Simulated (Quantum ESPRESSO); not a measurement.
## CrTe2: energy over the lowest, ferro + against volume, fitted and tested on a withheld row

System: CrTe2, 1 Cr and 2 Te in the cell, space group P-3m1. From the study “CrTe2: magnetism against volume”.

Method: PBE with U = 3.5 eV on Cr d; plane waves with GBRV 1.5 PBE potentials (Quantum ESPRESSO 7.5). Settings shared by all rows: cutoff 544.23 eV, fermi-dirac occupations, smearing width 0.05 eV. Degenerate orbitals of a corrected shell are partly filled. Whether a state of lower symmetry lies under this one was not tested; under a U it often does.

Results; the value marked ? is withheld:

```tsv
volume (factor)	energy over the lowest, ferro + (meV an atom)
0.92	108.1
0.96	?
1	19.7
1.04	3.0
1.08	0.0
```

Q: What energy over the lowest, ferro + should the row at volume = 0.96 factor hold? Fit a suitable law to the other rows.

**Law.** Energy against volume follows the Birch–Murnaghan form, which is a polynomial in the Eulerian strain: second order (which fixes B′ at 4), a parabola in t = (V/1)^(−2/3) − 1. In symbols, E = c0 + c1 t + c2 t², with energy over the lowest, ferro + in meV an atom.

**Fit.** Least squares on 4 rows gives c0 = 19.778, c1 = 931.385 and c2 = 10733.5.

```tsv
volume (factor)	t	computed	fit	computed − fit
0.92	0.057162	108.1	108.09	0.01
1	0	19.7	19.78	-0.08
1.04	-0.025808	3.0	2.89	0.11
1.08	-0.050013	0.0	0.04	-0.04
```

The slope vanishes at t = -0.04339, so the minimum lies at V = 1 × (1 + t)^(−3/2) = 1.069. That is the minimum of this magnetic state alone.

Shape and fractional positions are held, so this modulus can lie above that of a cell free to relax.

**Prediction.** At volume = 0.96 factor, t = 0.027588, so the law predicts 53.64 meV an atom. The computed value is 53.3 meV an atom, 0.34 below the prediction. The row lies between fitted rows, so this is an interpolation.

Measured cost of this study's runs, whether or not they are used above (Quantum ESPRESSO's pw.x, SCF, CrTe2, cutoff 544.2 eV), all on 2 MPI ranks of Intel Xeon 6975P-C (Granite Rapids), shared host:

| level | atoms | k-mesh | runs | wall time |
| --- | --- | --- | --- | --- |
| PBE+U, spin-polarised | 3 | 6×6×6 | 5 | 22 to 29 s each |
| PBE+U, spin-polarised | 6 | 6×3×6 | 5 | 1.8 to 2.8 min each |
| PBE+U | 3 | 6×6×6 | 5 | 14 to 24 s each |

[Logs and program files are shortened in this print: banners, set-up blocks, solver, clock and traceback lines can be left out without a mark of their own.]

[Logs are printed without paths, hosts, clocks, repeated set-up lines and the standing remarks that a program may print on its own settings, such as how far it seeks lower states.]

[Hosts, paths, dates, database ids (printed as entryN), source tags and the programs' standing remarks are cut or masked in the printed files.]

[Where a cell is said to come from a database of computed structures, the database is the Materials Project.]
